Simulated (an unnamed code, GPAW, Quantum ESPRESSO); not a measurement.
# Simulated XPS, UPS and emission spectra of AuCu3, part 3 of 8

Wanted: projected DOS of AuCu3, weighted into photoemission and X-ray emission spectra, at several levels of theory.

unnamed code, Quantum ESPRESSO 7.5 and GPAW 26.7.0; DFT, PBE, plane-wave PAW, default files, scalar-relativistic (the session's first sound run).

So far. Step 2 (Self-consistent run, DOS and bands): At this lattice the functional leaves a pressure of 4.9 GPa, which widens the bands against the functional's own equilibrium. At the Fermi level the DOS is 1.02 states/eV a cell. Step 4 (With PBEsol): Of the bands kept, 3 cross the Fermi level on this path.

## 5. Quantum ESPRESSO: self-consistent run

This step: DFT, PBE, plane waves, ultrasoft GBRV pseudopotentials, scalar-relativistic (Quantum ESPRESSO 7.5).

The main run's cell is run in Quantum ESPRESSO, with other potentials, to see which digits hang on the program.

The input, scf.in:

```
&control
  calculation = 'scf'
  prefix = 'pes'
  outdir = './tmp'
  pseudo_dir = './pp'
  tprnfor = .true.
  tstress = .true.
/
&system
  ibrav = 0
  nat = 4
  ntyp = 2
  ecutwfc = 40.0
  ecutrho = 200.0
  occupations = 'smearing'
  nbnd = 46
  smearing = 'fd'
  degauss = 0.00367
/
&electrons
  conv_thr = 4e-09
  mixing_beta = 0.5
  electron_maxstep = 120
/
ATOMIC_SPECIES
Au 196.9666 au_pbe_v1.uspp.F.UPF
Cu 63.5460 cu_pbe_v1.2.uspp.F.UPF
CELL_PARAMETERS angstrom
 3.740000000 0.000000000 0.000000000
 0.000000000 3.740000000 0.000000000
 0.000000000 0.000000000 3.740000000
ATOMIC_POSITIONS crystal
Au 0.000000000 0.000000000 0.000000000
Cu 0.500000000 0.500000000 0.000000000
Cu 0.500000000 0.000000000 0.500000000
Cu 0.000000000 0.500000000 0.500000000
K_POINTS automatic
10 10 10 0 0 0
```

Started as:

```console
OMP_NUM_THREADS=1 mpirun -n 4 pw.x -nk 4 -in scf.in > scf.out
```

The log of the run:

```text
Program PWSCF v.7.5 starts

     This program is part of the open-source Quantum ESPRESSO suite
     for quantum simulation of materials; please cite
         "P. Giannozzi et al., J. Phys.:Condens. Matter 21 395502 (2009);
         "P. Giannozzi et al., J. Phys.:Condens. Matter 29 465901 (2017);
         "P. Giannozzi et al., J. Chem. Phys. 152 154105 (2020);
          URL
     in publications or presentations arising from this work. More details at

     Parallel version (MPI & OpenMP), running on       4 processor cores
     Number of MPI processes:                 4
     Threads/MPI process:                     1

     MPI processes distributed on     1 nodes
     445317 MiB available memory on the printing compute node when the environment starts

     Current dimensions of program PWSCF are:
     Max number of different atomic species (ntypx) = 10
     Max number of k-points (npk) =  40000
     Max angular momentum in pseudopotentials (lmaxx) =  4
     Message from routine setup:
     using ibrav=0 with symmetry is DISCOURAGED, use correct ibrav instead

     K-points division:     npool     =       4
     Subspace diagonalization in iterative solution of the eigenvalue problem:
     a serial algorithm will be used

     G-vector sticks info
     --------------------
     sticks:   dense  smooth     PW     G-vecs:    dense   smooth      PW
     Sum         793     641    193                16879    12053    2103

     Using Slab Decomposition

     bravais-lattice index     =            0
     lattice parameter (alat)  =       7.0676  a.u.
     unit-cell volume          =     353.0298 (a.u.)^3
     number of atoms/cell      =            4
     number of atomic types    =            2
     number of electrons       =        68.00
     number of Kohn-Sham states=           46
     kinetic-energy cutoff     =      40.0000  Ry
     charge density cutoff     =     200.0000  Ry
     scf convergence threshold =      4.0E-09
     mixing beta               =       0.5000
     number of iterations used =            8  plain     mixing
     Exchange-correlation= SLA  PW   PBE  PBE
                           (   1   4   3   4   0   0   0)

     celldm(1)=   7.067576  celldm(2)=   0.000000  celldm(3)=   0.000000
     celldm(4)=   0.000000  celldm(5)=   0.000000  celldm(6)=   0.000000

     crystal axes: (cart. coord. in units of alat)
               a(1) = (   1.000000   0.000000   0.000000 )
               a(2) = (   0.000000   1.000000   0.000000 )
               a(3) = (   0.000000   0.000000   1.000000 )

     reciprocal axes: (cart. coord. in units 2 pi/alat)
               b(1) = (  1.000000  0.000000  0.000000 )
               b(2) = (  0.000000  1.000000  0.000000 )
               b(3) = (  0.000000  0.000000  1.000000 )

     PseudoPot. # 1 for Au read from file:
     ./pp/au_pbe_v1.uspp.F.UPF
     Pseudo is Ultrasoft + core correction, Zval = 11.0
     Generated by new atomic code, or converted to UPF format
     Using radial grid of  985 points,  7 beta functions with:
                l(1) =   0
                l(2) =   0
                l(3) =   1
                l(4) =   1
                l(5) =   2
                l(6) =   2
                l(7) =   3
     Q(r) pseudized with  6 coefficients,  rinner =    1.900   1.900   1.900
                                                       1.900   1.900   1.900
                                                       1.900

     PseudoPot. # 2 for Cu read from file:
     ./pp/cu_pbe_v1.2.uspp.F.UPF
     Pseudo is Ultrasoft + core correction, Zval = 19.0
     Generated by new atomic code, or converted to UPF format
     Using radial grid of  867 points,  6 beta functions with:
                l(1) =   0
                l(2) =   0
                l(3) =   1
                l(4) =   1
                l(5) =   2
                l(6) =   2
     Q(r) pseudized with  8 coefficients,  rinner =    1.150   1.150   1.150
                                                       1.150   1.150

     atomic species   valence    mass     pseudopotential
     Au               11.00   196.96660     Au( 1.00)
     Cu               19.00    63.54600     Cu( 1.00)

     48 Sym. Ops., with inversion, found

   Cartesian axes

     site n.     atom                  positions (alat units)
         1        Au     tau(   1) = (   0.0000000   0.0000000   0.0000000  )
         2        Cu     tau(   2) = (   0.5000000   0.5000000   0.0000000  )
         3        Cu     tau(   3) = (   0.5000000   0.0000000   0.5000000  )
         4        Cu     tau(   4) = (   0.0000000   0.5000000   0.5000000  )

     number of k points=    56  Fermi-Dirac smearing, width (Ry)=  0.0037
                       cart. coord. in units 2pi/alat
        k(    1) = (   0.0000000   0.0000000   0.0000000), wk =   0.0020000
        k(    2) = (   0.0000000   0.0000000   0.1000000), wk =   0.0120000
        k(    3) = (   0.0000000   0.0000000   0.2000000), wk =   0.0120000
        k(    4) = (   0.0000000   0.0000000   0.3000000), wk =   0.0120000
        k(    5) = (   0.0000000   0.0000000   0.4000000), wk =   0.0120000
        k(    6) = (   0.0000000   0.0000000  -0.5000000), wk =   0.0060000
        k(    7) = (   0.0000000   0.1000000   0.1000000), wk =   0.0240000
        k(    8) = (   0.0000000   0.1000000   0.2000000), wk =   0.0480000
        k(    9) = (   0.0000000   0.1000000   0.3000000), wk =   0.0480000
        k(   10) = (   0.0000000   0.1000000   0.4000000), wk =   0.0480000
        k(   11) = (   0.0000000   0.1000000  -0.5000000), wk =   0.0240000
        k(   12) = (   0.0000000   0.2000000   0.2000000), wk =   0.0240000
        k(   13) = (   0.0000000   0.2000000   0.3000000), wk =   0.0480000
        k(   14) = (   0.0000000   0.2000000   0.4000000), wk =   0.0480000
        k(   15) = (   0.0000000   0.2000000  -0.5000000), wk =   0.0240000
        k(   16) = (   0.0000000   0.3000000   0.3000000), wk =   0.0240000
[...]
k(   49) = (   0.3000000   0.3000000  -0.5000000), wk =   0.0240000
        k(   50) = (   0.3000000   0.4000000   0.4000000), wk =   0.0480000
        k(   51) = (   0.3000000   0.4000000  -0.5000000), wk =   0.0480000
        k(   52) = (   0.3000000  -0.5000000  -0.5000000), wk =   0.0120000
        k(   53) = (   0.4000000   0.4000000   0.4000000), wk =   0.0160000
        k(   54) = (   0.4000000   0.4000000  -0.5000000), wk =   0.0240000
        k(   55) = (   0.4000000  -0.5000000  -0.5000000), wk =   0.0120000
        k(   56) = (  -0.5000000  -0.5000000  -0.5000000), wk =   0.0020000

[...]
14.4075  14.4143  14.4143  14.4323  14.4577  14.6054  14.6088  14.6088
    14.7369  16.6354  17.7004  17.7004  22.4772  23.6249  24.2833  26.9225
    27.0335  27.0335  28.3863  28.8078  28.8078  33.9337

          k = 0.0000 0.0000 0.2000 (  1486 PWs)   bands (ev):

   -96.2993 -96.2923 -96.2916 -53.7159 -53.7159 -53.7141 -53.6930 -53.6930
   -53.6924 -53.6729 -53.6701 -53.6701   6.8446   9.8084   9.8453  10.5730
    10.5929  10.5929  11.6195  12.8543  13.0633  13.0633  13.6679  13.8962
    13.9116  13.9116  14.2836  14.2842  14.4073  14.4392  14.4392  14.6056
    14.7365  15.2954  18.5780  18.5780  22.7714  23.5058  25.9666  26.3431
    26.3431  26.4893  27.1897  28.9153  28.9153  33.5591

          k = 0.0000 0.0000 0.3000 (  1506 PWs)   bands (ev):

   -96.2986 -96.2931 -96.2916 -53.7133 -53.7133 -53.7091 -53.6939 -53.6939
[...]
25.6964  26.0861  28.5251  29.7110  29.7110  33.2210

          k = 0.0000 0.0000 0.4000 (  1502 PWs)   bands (ev):

[...]
24.6815  25.8338  30.9048  30.9048  30.9663  33.0000

          k = 0.0000 0.0000-0.5000 (  1510 PWs)   bands (ev):

[...]
23.9584  25.7510  32.2798  32.4233  32.4233  32.5148

          k = 0.0000 0.1000 0.1000 (  1490 PWs)   bands (ev):

[...]
27.0571  27.1813  28.0574  28.4487  29.0266  34.3665

          k = 0.0000 0.1000 0.2000 (  1492 PWs)   bands (ev):

[...]
26.5140  26.7996  28.0548  28.3672  28.8534  33.8375

          k = 0.0000 0.1000 0.3000 (  1500 PWs)   bands (ev):

[...]
26.0812  27.3493  28.6975  29.0891  29.2149  33.2410

          k = 0.0000 0.1000 0.4000 (  1507 PWs)   bands (ev):

[...]
25.5671  26.7564  30.1236  30.2185  31.0494  32.4908

          k = 0.0000 0.1000-0.5000 (  1494 PWs)   bands (ev):

[...]
25.3012  26.4658  30.9769  31.3399  31.4809  31.7535

          k = 0.0000 0.2000 0.2000 (  1508 PWs)   bands (ev):

[...]
26.8939  26.8981  27.2894  27.8642  29.7905  33.4040

          k = 0.0000 0.2000 0.3000 (  1515 PWs)   bands (ev):

[...]
26.7900  27.7986  27.8392  28.8238  29.9199  32.4263

          k = 0.0000 0.2000 0.4000 (  1522 PWs)   bands (ev):

[...]
27.1324  28.4942  28.7772  29.2822  31.0800  31.3172

          k = 0.0000 0.2000-0.5000 (  1506 PWs)   bands (ev):

[...]
27.4591  28.2622  29.4773  29.9393  30.2940  30.5759

          k = 0.0000 0.3000 0.3000 (  1516 PWs)   bands (ev):

[...]
26.7110  26.9792  28.8187  29.3870  30.9745  31.5138

          k = 0.0000 0.3000 0.4000 (  1517 PWs)   bands (ev):

[...]
k = 0.0000 0.3000-0.5000 (  1518 PWs)   bands (ev):

[...]
k = 0.0000 0.4000 0.4000 (  1516 PWs)   bands (ev):

[...]
k = 0.0000 0.4000-0.5000 (  1520 PWs)   bands (ev):

[...]
k = 0.0000-0.5000-0.5000 (  1516 PWs)   bands (ev):

[...]
k = 0.1000 0.1000 0.1000 (  1488 PWs)   bands (ev):

[...]
k = 0.1000 0.1000-0.5000 (  1492 PWs)   bands (ev):

[...]
k = 0.1000 0.2000-0.5000 (  1506 PWs)   bands (ev):

[...]
k = 0.1000 0.3000-0.5000 (  1508 PWs)   bands (ev):

[...]
k = 0.1000 0.4000-0.5000 (  1514 PWs)   bands (ev):

[...]
k = 0.1000-0.5000-0.5000 (  1520 PWs)   bands (ev):

[...]
k = 0.2000 0.2000 0.4000 (  1511 PWs)   bands (ev):

[...]
k = 0.2000 0.2000-0.5000 (  1508 PWs)   bands (ev):

[...]
k = 0.2000 0.3000 0.3000 (  1505 PWs)   bands (ev):

[...]
k = 0.2000 0.3000 0.4000 (  1509 PWs)   bands (ev):

[...]
k = 0.2000 0.3000-0.5000 (  1514 PWs)   bands (ev):

[...]
k = 0.2000 0.4000 0.4000 (  1504 PWs)   bands (ev):

[...]
k = 0.2000 0.4000-0.5000 (  1514 PWs)   bands (ev):

[...]
k = 0.2000-0.5000-0.5000 (  1516 PWs)   bands (ev):

[...]
k = 0.3000 0.3000 0.3000 (  1493 PWs)   bands (ev):

[...]
k = 0.3000 0.3000 0.4000 (  1511 PWs)   bands (ev):

[...]
k = 0.3000 0.3000-0.5000 (  1514 PWs)   bands (ev):

[...]
k = 0.3000 0.4000 0.4000 (  1503 PWs)   bands (ev):

[...]
k = 0.3000 0.4000-0.5000 (  1510 PWs)   bands (ev):

[...]
k = 0.3000-0.5000-0.5000 (  1512 PWs)   bands (ev):

[...]
31.9761  31.9761  32.2674  33.8660  34.5989  34.5990

          k = 0.4000 0.4000 0.4000 (  1511 PWs)   bands (ev):

[...]
32.7045  32.7045  33.2515  33.8616  34.6642  34.6642

          k = 0.4000 0.4000-0.5000 (  1520 PWs)   bands (ev):

[...]
33.1649  33.3448  33.4822  34.4884  34.5443  34.6760

          k = 0.4000-0.5000-0.5000 (  1512 PWs)   bands (ev):

[...]
11.5316  11.6562  12.8841  12.9126  12.9126  13.1805  13.1805  13.2188
    14.0444  14.0778  14.0927  14.0927  14.4392  14.4401  14.4659  14.4659
    15.2303  15.2303  15.3307  15.3949  19.1103  20.4782  20.5745  20.5745
    33.7347  33.7347  34.4271  34.4387  34.5986  34.5986

          k =-0.5000-0.5000-0.5000 (  1472 PWs)   bands (ev):

   -96.2944 -96.2944 -96.2944 -53.7291 -53.7163 -53.7163 -53.7163 -53.6751
   -53.6751 -53.6751 -53.6677 -53.6677   9.5855   9.5855   9.5855  10.7530
    11.6240  11.6240  12.9029  12.9029  12.9029  13.1911  13.1911  13.1911
    14.4711  14.4711  14.4711  14.4891  14.4891  14.5218  14.5218  14.5218
    14.9623  15.0027  15.0027  15.0027  18.6532  20.2609  20.2609  20.2609
    34.4013  34.4013  34.4013  34.8185  34.8185  34.8185

     the Fermi energy is    16.0917 ev

!    total energy              =   -1326.34542692 Ry
     estimated scf accuracy    <          4.6E-10 Ry
     smearing contrib. (-TS)   =      -0.00090188 Ry
     internal energy E=F+TS    =   -1326.34452504 Ry

     The total energy is F=E-TS. E is the sum of the following terms:
     one-electron contribution =    -861.81516646 Ry
     hartree contribution      =     479.45959724 Ry
     xc contribution           =    -178.75770424 Ry
     ewald contribution        =    -765.23125158 Ry

     convergence has been achieved in  12 iterations

     Forces acting on atoms (cartesian axes, Ry/au):

     atom    1 type  1   force =     0.00000000    0.00000000    0.00000000
     atom    2 type  2   force =     0.00000000    0.00000000    0.00000000
     atom    3 type  2   force =     0.00000000    0.00000000    0.00000000
     atom    4 type  2   force =     0.00000000    0.00000000    0.00000000

     Total force =     0.000000     Total SCF correction =     0.000000

     Computing stress (Cartesian axis) and pressure

          total   stress  (Ry/bohr**3)                   (kbar)     P=       48.24
   0.00032795   0.00000000   0.00000000           48.24        0.00        0.00
   0.00000000   0.00032795   0.00000000            0.00       48.24        0.00
   0.00000000   0.00000000   0.00032795            0.00        0.00       48.24

     XML data file, charge density, pseudopotentials, collected wavefunctions

     Called by init_run:

     Called by electrons:

     Called by c_bands:

     Called by *egterg:

     Called by h_psi:

     General routines

     Parallel routines

=------------------------------------------------------------------------------=
   JOB DONE.
=------------------------------------------------------------------------------=
```

Numbers from this step:

```yaml
free_energy: -18045.8489 eV
fermi_energy: 16.09 eV
pressure: 4.824 GPa
```

The run ends at a pressure of 4.82 GPa.

(Part 3 of 8 ends here.)

[Logs are printed without paths, hosts, clocks, repeated set-up lines and the standing remarks that a program may print on its own settings, such as how far it seeks lower states.]

[Hosts, paths, dates, database ids (printed as entryN), source tags and the programs' standing remarks are cut or masked in the printed files.]

[Maps of the electrostatic potential energy from the unnamed code leave out the sawtooth potential of an applied field or a dipole correction, so their vacuum need not be flat; work functions include it.]

[Peak lists hold at most the 14 tallest peaks of each spectrum; further lines can be left out.]
